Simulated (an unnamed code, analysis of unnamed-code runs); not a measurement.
# Preparing TaAlO4 (C2/m) as a host crystal, part 2 of 2

Aim: the runs on the perfect crystal TaAlO4 (C2/m) that a defect calculation needs first.

unnamed code; plane-wave PAW DFT, LDA; single point of the host's primitive cell on a dense mesh (the session's first sound run).

So far: The starting structure; Primitive cell on a dense mesh; Self-consistent run; Defect free supercell relaxed from its symmetric sites.

### Step 5. Defect free supercell relaxed from displaced atoms

This step: plane-wave PAW DFT, LDA; relaxation of the defect-free supercell from random displacements, a test of the host's stability (unnamed code).

File pristine.rattled/input.yaml:

```yaml
crystal:
  lattice:
    - [0.0, -7.4998146504, 0.0]
    - [-6.0258864312, 1.8749536626, -0.0010164962]
    - [1.9513891094, 0.0, -6.0985647023]
  atoms:
    - { symbol: Ta, position: [0.4470314312, 0.788125725, 0.7680198147] }
    - { symbol: Ta, position: [0.0529685688, 0.211874275, 0.2319801853] }
    - { symbol: Al, position: [0.3995877427, 0.5983509707, 0.1790309522] }
    - { symbol: Al, position: [0.1004122573, 0.4016490293, 0.8209690478] }
    - { symbol: O, position: [0.178974522, 0.7158980881, 0.7980370997] }
    - { symbol: O, position: [0.321025478, 0.2841019119, 0.2019629003] }
    - { symbol: O, position: [0.4710900146, 0.8843600584, 0.1339796794] }
    - { symbol: O, position: [0.0289099854, 0.1156399416, 0.8660203206] }
    - { symbol: O, position: [0.0706792456, 0.2827169825, 0.5263087212] }
    - { symbol: O, position: [0.4293207544, 0.7172830175, 0.4736912788] }
    - { symbol: O, position: [0.131313522, 0.5252540879, 0.1421646217] }
    - { symbol: O, position: [0.368686478, 0.4747459121, 0.8578353783] }
    - { symbol: Ta, position: [0.9470314312, 0.788125725, 0.7680198147] }
    - { symbol: Ta, position: [0.5529685688, 0.211874275, 0.2319801853] }
    - { symbol: Al, position: [0.8995877427, 0.5983509707, 0.1790309522] }
    - { symbol: Al, position: [0.6004122573, 0.4016490293, 0.8209690478] }
    - { symbol: O, position: [0.678974522, 0.7158980881, 0.7980370997] }
    - { symbol: O, position: [0.821025478, 0.2841019119, 0.2019629003] }
    - { symbol: O, position: [0.9710900146, 0.8843600584, 0.1339796794] }
    - { symbol: O, position: [0.5289099854, 0.1156399416, 0.8660203206] }
    - { symbol: O, position: [0.5706792456, 0.2827169825, 0.5263087212] }
    - { symbol: O, position: [0.9293207544, 0.7172830175, 0.4736912788] }
    - { symbol: O, position: [0.631313522, 0.5252540879, 0.1421646217] }
    - { symbol: O, position: [0.868686478, 0.4747459121, 0.8578353783] }
basis:
  ecutwfc: 420
  xc_grid: 2
hamiltonian:
  xc: lda
kpoints:
  mp_grid: { grid: [1, 1, 1] }
scf:
  occupations: { method: fermi_dirac, width: 0.01 }
  max_iter: 80
output:
  forces: true
relax:
  f_tol: 0.01
  max_steps: 120
  random_displacement: { amplitude: 0.08, seed: 57 }
checkpoint:
  write: "../pristine.rattled.run"
  compress: false
  write_wavefunctions: false
  write_every: 100000
```

Launch:

```sh
$ dft run input.yaml --threads 4 --pin off --max-ram 7536MiB --backend cpu --events-out ev --progress --plain --runs-dir out
```

Numbers of over 12 decimals in the logs are rounded to 6 here.

The log of the run:

```text
[...]
Crystal: 24 atoms, lattice volume = 275.628 Å³
Basis set: ecut = 420 eV, 5393 PW (Γ), exchange–correlation on 108×90×90 points (8 copies of the dense FFT grid, shifted against one another)
Bands: 104, of which v1, the nominal top of the filled ones, is band 80 counted from 1 (79 counted from 0)
Symmetry: 1 space group operations
k-points: 1
[...]
SCF iter   1: F=—  HF=-49696.690768 eV  |F-HF|=—  |Δ(HF+E_count)|=         —  Δρ=1.99e-2  dr2=1.04e0  ethr=1.77e-3  ⟨swp⟩=6.0  Hψ=411  notcnv=0  defer=11
[...]
SCF iter   8: F=-49696.441992 eV  HF=-49696.441992 eV  |F-HF|=2.01e-7  |Δ(HF+E_count)|=   1.94e-7  Δρ=1.43e-5  dr2=6.67e-7  ethr=1.56e-9  ⟨swp⟩=4.0  Hψ=328  notcnv=0
SCF 1 converged in 8 iterations: F = -49696.441992 eV  dr2 = 6.67e-7
[...]
relax step   1: F+E_penalty+E_count = -49696.44199229 eV  Δ(F+E_penalty+E_count) = +0.000e0 eV  max|allowed force component| = 4.199e0 eV/Å  Δτ_max = 0.0000 Å  (8 SCF iters, dr2 threshold 2.50e-6 eV, accepted)
[...]
relax step   2: F+E_penalty+E_count = -49697.94509906 eV  Δ(F+E_penalty+E_count) = -1.503e0 eV  max|allowed force component| = 1.064e0 eV/Å  Δτ_max = 0.0942 Å  (7 SCF iters, dr2 threshold 1.00e-4 eV, accepted)
relax step   3: F+E_penalty+E_count = -49697.52028351 eV  Δ(F+E_penalty+E_count) = +4.248e-1 eV  max|allowed force component| = 1.542e0 eV/Å  Δτ_max = 0.2000 Å  (7 SCF iters, dr2 threshold 7.08e-5 eV, rejected (line search))
relax step   4: F+E_penalty+E_count = -49698.26198098 eV  Δ(F+E_penalty+E_count) = -3.169e-1 eV  max|allowed force component| = 3.141e-1 eV/Å  Δτ_max = 0.0955 Å  (9 SCF iters, accepted)
relax step   5: F+E_penalty+E_count = -49698.12956369 eV  Δ(F+E_penalty+E_count) = +1.324e-1 eV  max|allowed force component| = 8.460e-1 eV/Å  Δτ_max = 0.0774 Å  (7 SCF iters, dr2 threshold 6.34e-6 eV, rejected (line search))
relax step   6: F+E_penalty+E_count = -49698.28079573 eV  Δ(F+E_penalty+E_count) = -1.881e-2 eV  max|allowed force component| = 9.743e-2 eV/Å  Δτ_max = 0.0252 Å  (9 SCF iters, accepted)
relax step   7: F+E_penalty+E_count = -49698.28187501 eV  Δ(F+E_penalty+E_count) = -1.079e-3 eV  max|allowed force component| = 1.021e-1 eV/Å  Δτ_max = 0.0151 Å  (6 SCF iters, dr2 threshold 8.27e-7 eV, accepted)
relax step   8: F+E_penalty+E_count = -49698.26454313 eV  Δ(F+E_penalty+E_count) = +1.733e-2 eV  max|allowed force component| = 2.362e-1 eV/Å  Δτ_max = 0.0327 Å  (7 SCF iters, dr2 threshold 1.00e-6 eV, rejected (line search))
relax step   9: F+E_penalty+E_count = -49698.28289576 eV  Δ(F+E_penalty+E_count) = -1.021e-3 eV  max|allowed force component| = 4.780e-2 eV/Å  Δτ_max = 0.0062 Å  (7 SCF iters, accepted)
relax step  10: F+E_penalty+E_count = -49698.28297826 eV  Δ(F+E_penalty+E_count) = -8.250e-5 eV  max|allowed force component| = 2.993e-2 eV/Å  Δτ_max = 0.0018 Å  (5 SCF iters, dr2 threshold 5.01e-7 eV, accepted)
relax step  11: F+E_penalty+E_count = -49698.28240063 eV  Δ(F+E_penalty+E_count) = +5.776e-4 eV  max|allowed force component| = 4.713e-2 eV/Å  Δτ_max = 0.0060 Å  (6 SCF iters, dr2 threshold 1.97e-7 eV, rejected (line search))
SCF iter   1: F=—  HF=-49698.283223 eV  |F-HF|=—  |Δ(HF+E_count)|=         —  Δρ=5.99e-4  dr2=5.06e-4  ethr=3.22e-6  ⟨swp⟩=3.0  Hψ=199  notcnv=0  defer=20
[...]
SCF iter   6: F=-49698.283031 eV  HF=-49698.283031 eV  |F-HF|=1.83e-8  |Δ(HF+E_count)|=   2.22e-8  Δρ=3.82e-6  dr2=3.76e-8  ethr=6.25e-11  ⟨swp⟩=4.0  Hψ=330  notcnv=0
SCF 12 converged in 6 iterations: F = -49698.283031 eV  dr2 = 3.76e-8
relax step  12: F+E_penalty+E_count = -49698.28303089 eV  Δ(F+E_penalty+E_count) = -5.263e-5 eV  max|allowed force component| = 3.964e-3 eV/Å  Δτ_max = 0.0009 Å  (6 SCF iters, accepted)
SCF converged after 6 iterations
Free energy (F): -49698.283031 eV
[...]
Internal energy: -49698.283031 eV  (E = F + TS)
E sigma→0 (E₀):  -49698.283031 eV
Fermi energy:    8.837150 eV
[...]
--- Forces (eV/Å), atoms counted from 1 ---
  atom   1  Ta    -0.00172376     0.00147590     0.00269662
  atom   2  Ta     0.00040877    -0.00206914    -0.00045123
  atom   3  Al    -0.00038756    -0.00034617    -0.00021048
  atom   4  Al    -0.00205223    -0.00195350     0.00051817
  atom   5  O      0.00186726    -0.00032068    -0.00010076
  atom   6  O     -0.00027757     0.00220431     0.00028696
  atom   7  O     -0.00003686     0.00066675    -0.00069694
  atom   8  O      0.00078846     0.00011381    -0.00015386
  atom   9  O      0.00074666     0.00100416     0.00102634
  atom  10  O     -0.00044025    -0.00102347    -0.00201370
  atom  11  O      0.00093352     0.00021254    -0.00042640
  atom  12  O     -0.00023605     0.00203430    -0.00014530
  atom  13  Ta    -0.00224561    -0.00047169     0.00022348
  atom  14  Ta     0.00146632    -0.00238528    -0.00062519
  atom  15  Al    -0.00060974    -0.00063876    -0.00169624
  atom  16  Al    -0.00194551    -0.00396426     0.00104381
  atom  17  O      0.00203191    -0.00009758    -0.00110508
  atom  18  O     -0.00060853     0.00081973     0.00039954
  atom  19  O     -0.00041096     0.00025089    -0.00001462
  atom  20  O      0.00084456     0.00021013    -0.00072767
  atom  21  O      0.00069652     0.00155962     0.00050366
  atom  22  O      0.00001904     0.00002240     0.00138130
  atom  23  O      0.00056608     0.00061155     0.00029012
  atom  24  O      0.00061574     0.00208198    -0.00002517
  max |Σ_I F_I| component: 2.26e-5 eV/Å
--- Relaxed structure (12 steps of the walk, 8 accepted, 0 SCFs on fresh bases) ---
  F+E_penalty+E_count = -49698.28303089 eV   max|allowed force component| = 3.964e-3 eV/Å
  atoms:
    - { symbol: Ta, position: [0.443296, 0.787948, 0.760180] }
    - { symbol: Ta, position: [0.053463, 0.206595, 0.231870] }
    - { symbol: Al, position: [0.396329, 0.591421, 0.171738] }
    - { symbol: Al, position: [0.100404, 0.403099, 0.820309] }
    - { symbol: O, position: [0.177779, 0.720564, 0.798149] }
    - { symbol: O, position: [0.319005, 0.273998, 0.193926] }
    - { symbol: O, position: [0.466898, 0.883489, 0.133504] }
    - { symbol: O, position: [0.029896, 0.111049, 0.858525] }
    - { symbol: O, position: [0.076093, 0.298464, 0.526813] }
    - { symbol: O, position: [0.420659, 0.696093, 0.465230] }
    - { symbol: O, position: [0.128755, 0.520533, 0.135016] }
    - { symbol: O, position: [0.368027, 0.474002, 0.857009] }
    - { symbol: Ta, position: [0.943294, 0.787933, 0.760174] }
    - { symbol: Ta, position: [0.553466, 0.206602, 0.231866] }
    - { symbol: Al, position: [0.896332, 0.591411, 0.171727] }
    - { symbol: Al, position: [0.600385, 0.403107, 0.820307] }
    - { symbol: O, position: [0.677770, 0.720549, 0.798089] }
    - { symbol: O, position: [0.819003, 0.274006, 0.193928] }
    - { symbol: O, position: [0.966864, 0.883492, 0.133535] }
    - { symbol: O, position: [0.529905, 0.111057, 0.858506] }
    - { symbol: O, position: [0.576106, 0.298457, 0.526806] }
    - { symbol: O, position: [0.920732, 0.696106, 0.465240] }
    - { symbol: O, position: [0.628756, 0.520538, 0.135036] }
    - { symbol: O, position: [0.868023, 0.474019, 0.857012] }
```

Run time: 4.1 s. Hardware: 4 threads of AMD EPYC 9R45, shared host; peak memory 0.47 GiB.

The steps of the relaxation:

```tsv
step	energy less that of the first step (eV)	largest force component (eV/Å)
1	0.0000	4.1987
2	-1.5031	1.0641
3	-1.0783	1.5424
4	-1.8200	0.3141
5	-1.6876	0.8460
6	-1.8388	0.0974
7	-1.8399	0.1021
8	-1.8226	0.2362
9	-1.8409	0.0478
10	-1.8410	0.0299
11	-1.8404	0.0471
12	-1.8410	0.0040
```

Relaxation steps 3, 5, 8, 11 were tried and not accepted.

The atoms that moved most (Å, from the sites as typed, ahead of the random displacement, the mean shift of all atoms taken out):

```tsv
atom	dx	dy	dz	length
O9	-0.103	-0.018	-0.027	0.108
O21	-0.103	-0.018	-0.027	0.108
O10	0.103	0.018	0.027	0.108
O22	0.102	0.018	0.027	0.107
O5	-0.037	0.011	-0.025	0.046
O6	0.037	-0.011	0.025	0.045
O17	-0.037	0.011	-0.025	0.045
O18	0.036	-0.011	0.025	0.045
```

The relaxed structure:

```xyz
24
Lattice="0.0000 -7.4998 0.0000 -6.0259 1.8750 -0.0010 1.9514 0.0000 -6.0986" Properties=species:S:1:pos:R:3 pbc="T T T"
Ta   -3.2647   -1.8473   -4.6368
Ta   -0.7925   -0.0136   -1.4143
Al   -3.2287   -1.8635   -1.0480
Al   -0.8283    0.0028   -5.0031
O    -2.7845    0.0177   -4.8683
O    -1.2727   -1.8787   -1.1830
O    -5.0633   -1.8451   -0.8151
O     1.0061   -0.0160   -5.2359
O    -0.7705   -0.0111   -3.2131
O    -3.2867   -1.8497   -2.8379
O    -2.8732    0.0103   -0.8239
O    -1.1839   -1.8714   -5.2270
Ta   -3.2646   -5.5972   -4.6368
Ta   -0.7925   -3.7635   -1.4143
Al   -3.2287   -5.6135   -1.0479
Al   -0.8283   -3.7470   -5.0031
O    -2.7846   -3.7322   -4.8679
O    -1.2727   -5.6286   -1.1830
O    -5.0632   -5.5948   -0.8153
O     1.0061   -3.7660   -5.2358
O    -0.7705   -3.7611   -3.2131
O    -3.2868   -5.6002   -2.8380
O    -2.8732   -3.7396   -0.8241
O    -1.1840   -5.6212   -5.2270
```

The relaxation ends 77 meV an atom lower than the displaced start, with a largest force component of 0.0040 eV/Å.

### Step 6. Summary of results

```yaml
supercell_relaxed_in_its_symmetry_less_the_displaced_and_relaxed_one: 0.000 eV
energy_an_atom_at_the_zone_centre_alone_less_that_on_the_dense_mesh: 0.009 eV
```

**Reading.** Step 4: First to last step the energy falls by 0.190 eV; the largest move, 0.11 Å, is that of O21 and 3 other atoms alike. Judged within 0.08 Å, the space group went from C2/m to P-1. Step 5: The energy fell by 1.841 eV from the randomly displaced start; against the sites as typed, O9 ends farthest off, by 0.11 Å, once the mean shift is taken out. The displaced cell ends within 0.01 eV of the symmetric one relaxed in its symmetry; both have left the space group of the host as typed, so the structure that they share lies below it at these k-points. All at zero temperature.

[Logs are printed without paths, hosts, clocks, repeated set-up lines and the standing remarks that a program may print on its own settings, such as how far it seeks lower states.]

[Hosts, paths, dates, database ids (printed as entryN), source tags and the programs' standing remarks are cut or masked in the printed files.]

[Runs of the host that timed out are not shown.]

[For some hosts the program warned that the k-mesh of the response run may be too coarse for force constants and the static dielectric constant; such warnings are not always shown.]
